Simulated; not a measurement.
## Trilayer TiSeS: surface electronic structure

How far below the vacuum do the levels of trilayer TiSeS lie, and where along the normal do they sit?

Program: an electronic-structure code. Level of theory: DFT, LDA, plane-wave PAW, default files, scalar-relativistic. Results are calculated unless marked as measured.

## 1. The structure

It takes space group P3m1 (No. 156, trigonal). Conventional cell: a = 3.488 Å, b = 3.488 Å, c = 6.182 Å, α = 90.00°, β = 90.00°, γ = 120.00°. Nearest to Se lie 3 Ti at 2.57 Å. Nearest to Ti lie 3 S at 2.41 Å and 3 Se at 2.57 Å. Nearest to S lie 3 Ti at 2.41 Å. Farther neighbours and most contacts between anions are not listed.

## 2. The crystal that the slab is cut from

The crystal itself, as given and without relaxation, is the reference for what the surface changes.

Input file input.yaml:

```yaml
crystal:
  lattice:
    - [3.4882679803, 0.0, 0.0]
    - [-1.7441339901, 3.0209286861, 0.0]
    - [0.0, 0.0, 6.18189375]
  atoms:
    - { symbol: Se, position: [0.6666666667, 0.3333333333, 0.24321068] }
    - { symbol: Ti, position: [0.3333333333, 0.6666666667, 0.9859768] }
    - { symbol: S, position: [0.0, 0.0, 0.77081351] }
kpoints:
  mp_grid: { grid: [12, 12, 6] }
scf:
  occupations: { method: fermi_dirac, width: 0.05 }
  n_extra_bands: 12
hamiltonian:
  xc: lda
  pseudopotentials: { kind: paw }
output:
  forces: true
  stress: true
  efg: { contact_densities: true }
  dos:
    projected: true
    de: 0.05
    e_range: [-30, 12]
    nscf_kmesh: { grid: [18, 18, 10] }
```

Run with:

```bash
dft run input.yaml --threads 4 --pin off --max-ram 8192MiB --backend cpu --events-out ev --progress --plain --runs-dir out
```

Numbers of over 12 decimals in the logs are rounded to 6 here.

Output:

```text
scf.n_extra_bands = 12 over 17 filled bands (N_el = 34.0): the run solves 29 bands
Engine: dft, aarch64-unknown-linux-gnu
Pseudopotentials: kind: paw
Pseudopotential: Se, paw, valence charge 16, recommended cutoff 420 eV (normal), Se.paw
Pseudopotential: Ti, paw, valence charge 12, recommended cutoff 420 eV (normal), Ti.paw
Pseudopotential: S, paw, valence charge 6, recommended cutoff 420 eV (normal), S.paw
Functional definition: SPW92
  exchange = slater_x
  correlation = pw_c
Crystal: 3 atoms, lattice volume = 65.144 Å³
Basis set: ecut = 420 eV, 1287 PW (Γ)
Bands: 29, of which v1, the nominal top of the filled ones, is band 17 counted from 1 (16 counted from 0)
Symmetry: 6 space group operations
Space group: P3m1 (ITA 156), of the structure as read, at distance tolerance 4.0e-5 Å
k-points: 100 of 864 (time reversal used)
Non-local potential: Se, projectors of the file, l = 0: 2, l = 1: 2, l = 2: 3, l = 3: 1
Non-local potential: Ti, projectors of the file, l = 0: 3, l = 1: 2, l = 2: 3, l = 3: 1
Non-local potential: S, projectors of the file, l = 0: 2, l = 1: 2, l = 2: 2
PAW form: soft (Blöchl's): semilocal exchange-correlation on the pseudo side does not see the compensation charge
PAW frozen core: Se, regenerated for the run's functional, and the local potential with it (the file was generated under x = pbe(κ = 0.804, μ = 0.219515), c = pbe(β = 0.066725))
PAW frozen core: Ti, regenerated for the run's functional, and the local potential with it (the file was generated under x = pbe(κ = 0.804, μ = 0.219515), c = pbe(β = 0.066725))
PAW frozen core: S, regenerated for the run's functional, and the local potential with it (the file was generated under x = pbe(κ = 0.804, μ = 0.219515), c = pbe(β = 0.066725))
PAW one-centre angular grid: Se, 590 points (default); XC on 64 Gauss nodes
PAW one-centre angular grid: Ti, 590 points (default); XC on 64 Gauss nodes
PAW one-centre angular grid: S, 110 points (default); XC on 64 Gauss nodes
Initial density: superposition of atomic densities (neutral atoms: chi_scale 0, normalization atom), corrected by the library's trained network
Initial wavefunctions: pseudopotential atomic-orbital guess
Functional: x = slater, c = lda
SCF iter   1: F=—  HF=-8706.797791 eV  |F-HF|=—  |Δ(HF+E_count)|=         —  Δρ=6.17e-3  dr2=3.93e-2  ethr=1.77e-3  ⟨swp⟩=5.2  Hψ=13241  notcnv=0  defer=38
preconditioner: auto → LDOS  [metal: Δε(μ)=0.051 eV  Ē_g=11.356 eV  σ=0.050 eV  W_gap=0.25  n_scr=22 (ndim 8)  ℏωp=18.4 eV  f_vac=0.060  D(μ)=0.44/eV (n_scr^D=2)  β→1.0]
SCF iter   2: F=—  HF=-8706.808117 eV  |F-HF|=—  |Δ(HF+E_count)|=   1.03e-2  Δρ=6.33e-3  dr2=8.85e-2  ethr=1.16e-4  ⟨swp⟩=2.4  Hψ=5139  notcnv=0  defer=380
SCF iter   3: F=—  HF=-8706.791089 eV  |F-HF|=—  |Δ(HF+E_count)|=   1.70e-2  Δρ=1.43e-3  dr2=4.36e-3  ethr=1.16e-4  ⟨swp⟩=2.1  Hψ=3993  notcnv=0  defer=380
SCF iter   4: F=—  HF=-8706.790410 eV  |F-HF|=—  |Δ(HF+E_count)|=   6.79e-4  Δρ=1.11e-3  dr2=2.16e-3  ethr=1.28e-5  ⟨swp⟩=2.0  Hψ=3879  notcnv=0  defer=376
SCF iter   5: F=—  HF=-8706.790152 eV  |F-HF|=—  |Δ(HF+E_count)|=   2.58e-4  Δρ=1.11e-4  dr2=9.45e-6  ethr=6.37e-6  ⟨swp⟩=1.0  Hψ=2516  notcnv=0  defer=376
SCF iter   6: F=—  HF=-8706.790147 eV  |F-HF|=—  |Δ(HF+E_count)|=   4.64e-6  Δρ=3.03e-5  dr2=7.37e-7  ethr=2.78e-8  ⟨swp⟩=2.6  Hψ=4378  notcnv=0  defer=376
SCF iter   7: F=-8706.790147 eV  HF=-8706.790147 eV  |F-HF|=4.65e-8  |Δ(HF+E_count)|=   6.27e-8  Δρ=1.15e-5  dr2=7.76e-8  ethr=2.94e-10  ⟨swp⟩=8.8  Hψ=14040  notcnv=0
SCF 1 converged in 7 iterations: F = -8706.790147 eV  dr2 = 7.76e-8
  greatest PAW one-centre occupation: 1.000 electrons in one spin orbital (limit 2), on the Se atom at site 0 (counted from 0), in its partial waves of l = 2
NSCF: frozen V_eff on 330 k-points
SCF converged after 7 iterations
Free energy (F): -8706.790147 eV
Harris-Foulkes:  -8706.790147 eV  (|F-HF|=4.65e-8)
Internal energy: -8706.786094 eV  (E = F + TS)
E sigma→0 (E₀):  -8706.788121 eV
Entropy (-TS):   -0.004053 eV (-1.351 meV/atom)
Fermi energy:    7.637988 eV
--- Per-component energies (eV) ---
  E_band       = -611.748975
  E_kinetic    = 497.106126
  E_local      = -4294.548232  (includes V_loc(G=0)·N_el)
  E_nonlocal   = -549.576839
  E_hartree    = 2002.582426
  E_xc         = -296.812003
  E_vxc        = -308.231322  (∫ρ·V_xc dr)
  E_paw        = -3393.497525  (= ΣΔE_a)
  E_vpaw       = 38.330287  (= ΣTr[D̂ρ^β])
  E_aug_tail   = -0.000508  (compensation charges beyond the density's cutoff)
  E_ewald      = -2674.736048
  E_core_change = 2.696510  (= ΣΔE_core)
  E_smearing   = -0.004053  (= −TS)
  E_closure    = 0.000000  (closes the sum)
  Σ components = -8706.790147   (vs F -8706.790147, Δ=0.00e0)
--- Forces (eV/Å), atoms counted from 1 ---
  atom   1  Se    -0.00000000     0.00000000    -0.16684633
  atom   2  Ti    -0.00000000    -0.00000000    -0.16638199
  atom   3  S      0.00000000    -0.00000000     0.33326379
  max |Σ_I F_I| component: 3.55e-5 eV/Å
--- Stress (GPa, compression-positive) ---
       -5.842628       0.000000      -0.000000
        0.000000      -5.842628      -0.000000
       -0.000000      -0.000000      -3.765681
  P = ⅓ Tr σ = -5.1503 GPa (-51.503 kbar)
--- PAW observables at the nuclei: V_zz in 10²¹ V/m², potentials from the cell's mean, atoms counted from 1 ---
  atom   1  Se V_zz =    -8.210948   η = 0.0000   by run symmetry: allowed
            electrostatic potential = -4709.647027 V   contact ρ = 261631.434688 e/Å³
  atom   2  Ti V_zz =    -2.089723   η = 0.0000   by run symmetry: allowed
            electrostatic potential = -2524.859296 V   contact ρ = 56419.839185 e/Å³
  atom   3  S  V_zz =    -0.357919   η = 0.0000   by run symmetry: allowed
            electrostatic potential = -1633.777207 V   contact ρ = 19605.906486 e/Å³
--- Band table (eV; the first three rows and the last of 100) ---
  k-point 0: bands = [... 13 lower, 4.9219, 7.2261, 8.0072, 8.0072, 8.0436, 8.0436, 8.5228, 11.1694, ... 8 higher]
  k-point 1: bands = [... 13 lower, 4.9265, 6.7472, 7.9848, 7.9848, 8.0409, 8.0409, 8.6967, 11.2101, ... 8 higher]
  k-point 2: bands = [... 13 lower, 4.9359, 5.8836, 7.9409, 7.9409, 8.0355, 8.0355, 8.8728, 11.2915, ... 8 higher]
  k-point 99: bands = [... 13 lower, 3.7244, 4.7674, 5.4707, 5.4861, 8.6370, 8.9244, 9.0191, 10.7804, ... 8 higher]
```

Elapsed: 19 s, on 4 threads of Arm Neoverse V1, shared host; peak memory 0.58 GiB.

This step gave:

- free energy: -8706.7901 eV
- energy at zero smearing: -8706.7881 eV
- smearing term TS: 0.004053 eV
- Fermi energy: 7.638 eV
- symmetry operations: 6
- pressure: -5.150 GPa
- zero of energy: Fermi level
- share of occupied states in no projected shell: 0.0089 of the occupied states in the window
- DOS at the Fermi level: 0.4127 states/eV/cell

The spectra weight each projected shell by its atomic cross section (Dirac–Hartree–Slater) and angular factor, for linear light with the analyser at 10° from the polarisation. Broadening, on top of any smearing of the DOS itself: a Gaussian of 0.35 eV and a Lorentzian of 0.2 eV plus 0.05 times the binding energy (full widths), Fermi edge at 300 K. Curves are cut 10 eV under the photon energy, above any shell that the free atom's threshold puts out of reach, or at the lower edge of the window: 11.1 eV at 21.2 eV, 15.2 eV at 150 eV, 15.2 eV at 900 eV, 15.2 eV at 1486.7 eV and 15.2 eV at 5414.7 eV. Dipole terms alone, which is rough above 3 keV; no background, satellites or final-state effects.

How the area divides among the shells (%):

```csv
shell,21.2 eV,150 eV,900 eV,1486.7 eV,5414.7 eV
Se 4s,0.0,8.4,21.3,26.7,46.2
Se 4p,53.8,7.1,33.4,35.2,24.7
Ti 4s,0.1,0.8,1.6,1.8,2.3
Ti 3d,16.6,38.6,4.6,2.0,0.2
S 3s,0.0,13.5,22.0,23.4,24.0
S 3p,29.4,31.3,17.0,10.8,2.6
```

At this lattice the functional leaves a pressure of -5.2 GPa, which narrows the bands against the functional's own equilibrium. At the Fermi level the DOS is 0.41 states/eV a cell, and on the broadened curves Ti 3d holds 62 % of the total there.

## 3. Relaxation

System of this step: TiSeS. The cell holds 9 atoms: 3 Se, 3 Ti and 3 S. Its edges and angles: a = 3.488 Å, b = 3.488 Å, c = 30.284 Å, α = 90.0°, β = 90.0°, γ = 120.0°. It derives from TiSeS. How the cell was made: sheets cut from a layered crystal; 3 sheets. Regions: L1, 1 atom (1 Se); L2, 1 atom (1 Ti); L3, 1 atom (1 S); mid, 1 atom (1 Ti); rest, 5 atoms (2 Se, 2 S and 1 Ti). Vacuum lies along c.

The cut or typed positions aren't at rest, and spectra shift with geometry, so the relaxation comes first. A dipole correction cancels the field between unlike faces. A dispersion term is on, which sets the spacing of the sheets. Its parameters are those fitted for PBE, a rough choice beside LDA, which binds strongly by itself.

Input file input.yaml:

```yaml
crystal:
  lattice:
    - [3.48826798, 0.0, 0.0]
    - [-1.74413399, 3.020928686, 0.0]
    - [0.0, 0.0, 30.2840966127]
  atoms:
    - { symbol: Se, position: [0.666666667, 0.333333333, 0.752345262] }
    - { symbol: Ti, position: [0.333333333, 0.666666667, 0.699836101] }
    - { symbol: S, position: [0.0, 0.0, 0.655914811] }
    - { symbol: Se, position: [0.666666667, 0.333333333, 0.548215226] }
    - { symbol: Ti, position: [0.333333333, 0.666666667, 0.495706064] }
    - { symbol: S, position: [0.0, 0.0, 0.451784774] }
    - { symbol: Se, position: [0.666666667, 0.333333333, 0.344085189] }
    - { symbol: Ti, position: [0.333333333, 0.666666667, 0.291576028] }
    - { symbol: S, position: [0.0, 0.0, 0.247654738] }
kpoints:
  mp_grid: { grid: [12, 12, 1] }
scf:
  occupations: { method: fermi_dirac, width: 0.05 }
  n_extra_bands: 9
hamiltonian:
  xc: lda
  pseudopotentials: { kind: paw }
  dispersion: d3bj
output:
  forces: true
  write_potential: true
  volumetric_format: []
efield:
  axis: 3
  dipole_correction: true
relax:
  f_tol: 0.03
  max_steps: 45
```

Output:

```text
Warning: the engine holds no damping parameters fitted to this dispersion correction and functional, so the run takes those fitted to pbe (hamiltonian.dispersion, under Limitations)
[...]
Crystal: 9 atoms, lattice volume = 319.128 Å³
Basis set: ecut = 420 eV, 6215 PW (Γ)
Bands: 60, of which v1, the nominal top of the filled ones, is band 51 counted from 1 (50 counted from 0)
Symmetry: 6 space group operations
[...]
k-points: 19 of 144 (time reversal used)
[...]
SCF iter   1: F=—  HF=-26123.452027 eV  |F-HF|=—  |Δ(HF+E_count)|=         —  Δρ=6.97e-3  dr2=2.09e0  ethr=1.77e-3  p=0.058 e·Å  D=3.29e-2 V/Å  ΔV_dip=-1.00 eV  dr2_dipole=1.91e0  V_vac-E_F(+/−)=5.43/6.43 eV  ⟨swp⟩=6.6  Hψ=4206  notcnv=0
efield: sawtooth ramp at fractional position 0.9500 (placed from the atoms, in the widest stretch of the axis that holds none; the zero of the levels goes with the place), width 0.1000; the density the first Hamiltonian is built on has a dipole p = 0.058 e·Å; the dipole correction subtracts the counter field D = 3.29e-2 V/Å, which shifts the + side's vacuum level by -1.00 eV against the − side's; the planar-averaged density in the ramp window peaks in size at 8.3e-5 e/Å³
[...]
SCF iter   2: F=—  HF=-26123.641306 eV  |F-HF|=—  |Δ(HF+E_count)|=   1.89e-1  Δρ=9.71e-3  dr2=4.34e0  ethr=1.77e-3  p=-0.096 e·Å  D=-5.46e-2 V/Å  ΔV_dip=1.65 eV  dr2_dipole=3.53e0  V_vac-E_F(+/−)=6.26/4.60 eV  ⟨swp⟩=2.6  Hψ=1855  notcnv=0  defer=2
[...]
SCF iter   8: F=-26123.356911 eV  HF=-26123.356916 eV  |F-HF|=4.93e-6  |Δ(HF+E_count)|=   1.47e-6  Δρ=3.19e-5  dr2=6.96e-6  ethr=2.21e-8  p=0.002 e·Å  D=9.18e-4 V/Å  ΔV_dip=-0.03 eV  dr2_dipole=1.82e-6  V_vac-E_F(+/−)=5.75/5.78 eV  ⟨swp⟩=10.6  Hψ=9742  notcnv=0
SCF 1 converged in 8 iterations: F = -26123.356911 eV  dr2 = 6.96e-6
  Residual-converged pass: ⟨swp⟩=1.0  Hψ=1216  notcnv=0  max |occ|·‖R‖ = 7.0e-9 eV (tolerance 1.0e-8 eV)  dr2=6.96e-6  dr2_onsite=3.70e-7  max |Δocc| = 2.3e-11
[...]
relax step   1: F+E_penalty+E_count = -26123.35691139 eV  Δ(F+E_penalty+E_count) = +0.000e0 eV  max|allowed force component| = 5.644e-1 eV/Å  Δτ_max = 0.0000 Å  (8 SCF iters, dr2 threshold 2.25e-5 eV, accepted)
[...]
iter 1 solved again at ethr=3.74e-4 eV; its pass at ethr=3.10e-3 eV (dr2=3.82e-1 eV) is discarded
SCF iter   1: F=—  HF=-26123.542131 eV  |F-HF|=—  |Δ(HF+E_count)|=         —  Δρ=9.82e-3  dr2=3.94e-1  ethr=3.74e-4  p=0.002 e·Å  D=9.20e-4 V/Å  ΔV_dip=-0.03 eV  dr2_dipole=1.27e-2  V_vac-E_F(+/−)=5.74/5.76 eV  ⟨swp⟩=1.7  Hψ=4081  notcnv=0
efield: sawtooth ramp at fractional position 0.9500 (handed on by an earlier solve), width 0.1000; the density the first Hamiltonian is built on has a dipole p = 0.002 e·Å; the dipole correction subtracts the counter field D = 9.20e-4 V/Å, which shifts the + side's vacuum level by -0.03 eV against the − side's; the planar-averaged density in the ramp window peaks in size at 9.2e-6 e/Å³
[...]
SCF iter   2: F=—  HF=-26123.694857 eV  |F-HF|=—  |Δ(HF+E_count)|=   1.53e-1  Δρ=9.21e-3  dr2=2.07e0  ethr=3.74e-4  p=0.001 e·Å  D=7.93e-4 V/Å  ΔV_dip=-0.02 eV  dr2_dipole=3.40e-3  V_vac-E_F(+/−)=5.01/5.04 eV  ⟨swp⟩=3.7  Hψ=2125  notcnv=0  recentre
[...]
SCF iter   7: F=-26123.480900 eV  HF=-26123.480905 eV  |F-HF|=5.64e-6  |Δ(HF+E_count)|=   4.93e-5  Δρ=7.33e-5  dr2=1.12e-5  ethr=1.95e-8  p=-0.003 e·Å  D=-1.55e-3 V/Å  ΔV_dip=0.05 eV  dr2_dipole=2.82e-6  V_vac-E_F(+/−)=5.73/5.69 eV  ⟨swp⟩=11.2  Hψ=11021  notcnv=0
SCF 2 converged in 7 iterations: F = -26123.480900 eV  dr2 = 1.12e-5
[...]
relax step   2: F+E_penalty+E_count = -26123.48089977 eV  Δ(F+E_penalty+E_count) = -1.240e-1 eV  max|allowed force component| = 3.074e-1 eV/Å  Δτ_max = 0.1941 Å  (7 SCF iters, dr2 threshold 1.99e-5 eV, accepted)
[...]
SCF iter   8: F=-26123.605241 eV  HF=-26123.605244 eV  |F-HF|=2.90e-6  |Δ(HF+E_count)|=   2.45e-6  Δρ=4.05e-5  dr2=4.65e-6  ethr=5.79e-9  p=-0.005 e·Å  D=-2.78e-3 V/Å  ΔV_dip=0.08 eV  dr2_dipole=9.10e-8  V_vac-E_F(+/−)=5.75/5.67 eV  ⟨swp⟩=11.8  Hψ=10389  notcnv=0
SCF 3 converged in 8 iterations: F = -26123.605241 eV  dr2 = 4.65e-6
[...]
relax step   3: F+E_penalty+E_count = -26123.60524127 eV  Δ(F+E_penalty+E_count) = -1.243e-1 eV  max|allowed force component| = 1.695e-1 eV/Å  Δτ_max = 0.1949 Å  (8 SCF iters, dr2 threshold 5.91e-6 eV, accepted)
[...]
relax step   4: F+E_penalty+E_count = -26123.71657247 eV  Δ(F+E_penalty+E_count) = -1.113e-1 eV  max|allowed force component| = 1.335e-1 eV/Å  Δτ_max = 0.1949 Å  (8 SCF iters, dr2 threshold 8.52e-6 eV, accepted)
[...]
relax step   5: F+E_penalty+E_count = -26123.79504149 eV  Δ(F+E_penalty+E_count) = -7.847e-2 eV  max|allowed force component| = 1.080e-1 eV/Å  Δτ_max = 0.1950 Å  (8 SCF iters, dr2 threshold 5.41e-6 eV, accepted)
[...]
relax step   6: F+E_penalty+E_count = -26123.81383597 eV  Δ(F+E_penalty+E_count) = -1.879e-2 eV  max|allowed force component| = 1.028e-1 eV/Å  Δτ_max = 0.1950 Å  (7 SCF iters, dr2 threshold 7.23e-6 eV, accepted)
[...]
relax step   7: F+E_penalty+E_count = -26123.81699727 eV  Δ(F+E_penalty+E_count) = -3.161e-3 eV  max|allowed force component| = 1.362e-2 eV/Å  Δτ_max = 0.0358 Å  (6 SCF iters, dr2 threshold 6.91e-6 eV, accepted)
[...]
SCF iter   3: F=-26123.816999 eV  HF=-26123.816999 eV  |F-HF|=4.75e-8  |Δ(HF+E_count)|=   4.51e-7  Δρ=2.32e-6  dr2=5.20e-8  ethr=9.80e-11  p=-0.003 e·Å  D=-1.59e-3 V/Å  ΔV_dip=0.05 eV  dr2_dipole=4.67e-9  V_vac-E_F(+/−)=5.71/5.66 eV  ⟨swp⟩=8.5  Hψ=8353  notcnv=0
SCF 8 converged in 3 iterations: F = -26123.816999 eV  dr2 = 5.20e-8
relax step   8: F+E_penalty+E_count = -26123.81699871 eV  Δ(F+E_penalty+E_count) = -1.438e-6 eV  max|allowed force component| = 1.370e-2 eV/Å  Δτ_max = 0.0000 Å  (3 SCF iters, accepted)
NSCF: frozen V_eff on 19 k-points
the band table was solved once a step of the walk had ended and its energy, with any forces and stress, was formed, with the checks that follow a solve (4762 applications of the Hamiltonian). They found nothing against the state; the energy, forces and stress were not computed again (output.eigenvalues in the input reference)
WARN: The output density's exchange-correlation potential varies sharply where the density is thin. Do not read a vacuum level from v_tot or v_xc, or from such a field of the output density. On a cell that repeats whose density bears no net charge and no dipole along the vacuum's axis use v_es (v_loc + v_h of the components); under efield.dipole_correction with no amplitude use v_es + v_field, which holds any externa [...]
SCF converged after 3 iterations
Free energy (F): -26123.816999 eV
[...]
Internal energy: -26123.800164 eV  (E = F + TS)
E sigma→0 (E₀):  -26123.808582 eV
Entropy (-TS):   -0.016834 eV (-1.870 meV/atom)
Fermi energy:    2.547823 eV
Dipole field:    D = -0.001521 V/Å  (p = -0.002682 e·Å, saw-weighted, corrected)
Work function:   Φ+ = 5.7067 eV   Φ− = 5.6606 eV
Levels:          The Fermi level and band energies are counted from a zero that moves with the ramp; work functions are not
[...]
--- Forces (eV/Å), atoms counted from 1 ---
  atom   1  Se     0.00000000    -0.00000000     0.00127544
  atom   2  Ti     0.00000000     0.00000000     0.01373760
  atom   3  S      0.00000000     0.00000000    -0.00430352
  atom   4  Se     0.00000000    -0.00000000    -0.00531104
  atom   5  Ti    -0.00000000     0.00000000     0.01274464
  atom   6  S     -0.00000000     0.00000000    -0.00461973
  atom   7  Se     0.00000000    -0.00000000    -0.00857204
  atom   8  Ti    -0.00000000     0.00000000    -0.00154085
  atom   9  S      0.00000000     0.00000000    -0.00307656
  max |Σ_I F_I| component: 3.34e-4 eV/Å
--- Band table (eV; the first three rows and the last of 19) ---
  k-point 0: bands = [... 47 lower, 2.6795, 2.6795, 2.8013, 2.8013, 2.8402, 2.8402, 2.8633, 2.8633, ... 5 higher]
  k-point 1: bands = [... 47 lower, 2.0364, 2.2098, 2.3276, 2.5115, 3.0068, 3.0509, 3.0884, 3.2424, ... 5 higher]
  k-point 2: bands = [... 47 lower, 1.7298, 1.7598, 1.8642, 2.3106, 2.9785, 2.9952, 3.0264, 3.6373, ... 5 higher]
  k-point 18: bands = [... 47 lower, 0.2388, 0.2521, 0.4371, 0.5269, 3.3935, 3.4229, 3.4394, 3.7515, ... 5 higher]
--- Relaxed structure (8 steps of the walk, 8 accepted, 0 SCFs on fresh bases) ---
  F+E_penalty+E_count = -26123.81699871 eV   max|allowed force component| = 1.370e-2 eV/Å
  atoms:
    - { symbol: Se, position: [0.666667, 0.333333, 0.722275] }
    - { symbol: Ti, position: [0.333333, 0.666667, 0.670987] }
    - { symbol: S, position: [-3.041562520842144e-17, 0, 0.628587] }
    - { symbol: Se, position: [0.666667, 0.333333, 0.546552] }
    - { symbol: Ti, position: [0.333333, 0.666667, 0.495731] }
    - { symbol: S, position: [1.5946933472590808e-18, 0, 0.453218] }
    - { symbol: Se, position: [0.666667, 0.333333, 0.371446] }
    - { symbol: Ti, position: [0.333333, 0.666667, 0.320214] }
    - { symbol: S, position: [3.389457394737778e-17, 0, 0.278109] }
```

The job ended after 83 s (4 threads; peak memory 0.81 GiB; 5.4 min of CPU time).

Step by step:

```csv
step,energy less that of the first step (eV),largest force component (eV/Å)
1,0.0000,0.5644
2,-0.1240,0.3074
3,-0.2483,0.1695
4,-0.3597,0.1335
5,-0.4381,0.1080
6,-0.4569,0.1028
7,-0.4601,0.0136
8,-0.4601,0.0137
```

The run keeps the 6 symmetry operations that it works with, so distortions that break them were not tested.

The atoms that moved most (Å):

```csv
atom,dx,dy,dz,length
S9,0.000,0.000,0.922,0.922
Se1,0.000,0.000,-0.911,0.911
Ti2,0.000,0.000,-0.874,0.874
Ti8,0.000,0.000,0.867,0.867
Se7,0.000,0.000,0.829,0.829
S3,0.000,0.000,-0.828,0.828
Se4,0.000,0.000,-0.050,0.050
S6,0.000,0.000,0.043,0.043
```

Final coordinates:

```cif
data_structure
_symmetry_space_group_name_H-M 'P 1'
_symmetry_Int_Tables_number 1
_cell_length_a 3.4883
_cell_length_b 3.4883
_cell_length_c 30.2841
_cell_angle_alpha 90.000
_cell_angle_beta 90.000
_cell_angle_gamma 120.000
_cell_volume 319.13
loop_
_atom_site_label
_atom_site_type_symbol
_atom_site_fract_x
_atom_site_fract_y
_atom_site_fract_z
_atom_site_occupancy
Se1 Se 0.66667 0.33333 0.72228 1
Ti2 Ti 0.33333 0.66667 0.67099 1
S3 S 0.00000 0.00000 0.62859 1
Se4 Se 0.66667 0.33333 0.54655 1
Ti5 Ti 0.33333 0.66667 0.49573 1
S6 S 0.00000 0.00000 0.45322 1
Se7 Se 0.66667 0.33333 0.37145 1
Ti8 Ti 0.33333 0.66667 0.32021 1
S9 S 0.00000 0.00000 0.27811 1
```

Numbers from this step:

```yaml
free_energy: -26123.8170 eV
energy_at_zero_smearing: -26123.8086 eV
smearing_term_ts: 0.01683 eV
fermi_energy: 2.548 eV
work_function_upper_face: 5.708 eV
work_function_lower_face: 5.659 eV
```

Moves this large partly reflect the lattice, which isn't this functional's own: the parent crystal stands at -5.2 GPa.

(Part 1 of 3 ends here.)

[Logs are printed without paths, hosts, clocks, repeated set-up lines and the standing remarks that a program may print on its own settings, such as how far it seeks lower states.]

[Hosts, paths, dates, database ids (printed as entryN), source tags and the programs' standing remarks are cut or masked in the printed files.]

[Maps of the electrostatic potential energy from the program leave out the sawtooth potential of an applied field or a dipole correction, so their vacuum need not be flat; work functions include it.]
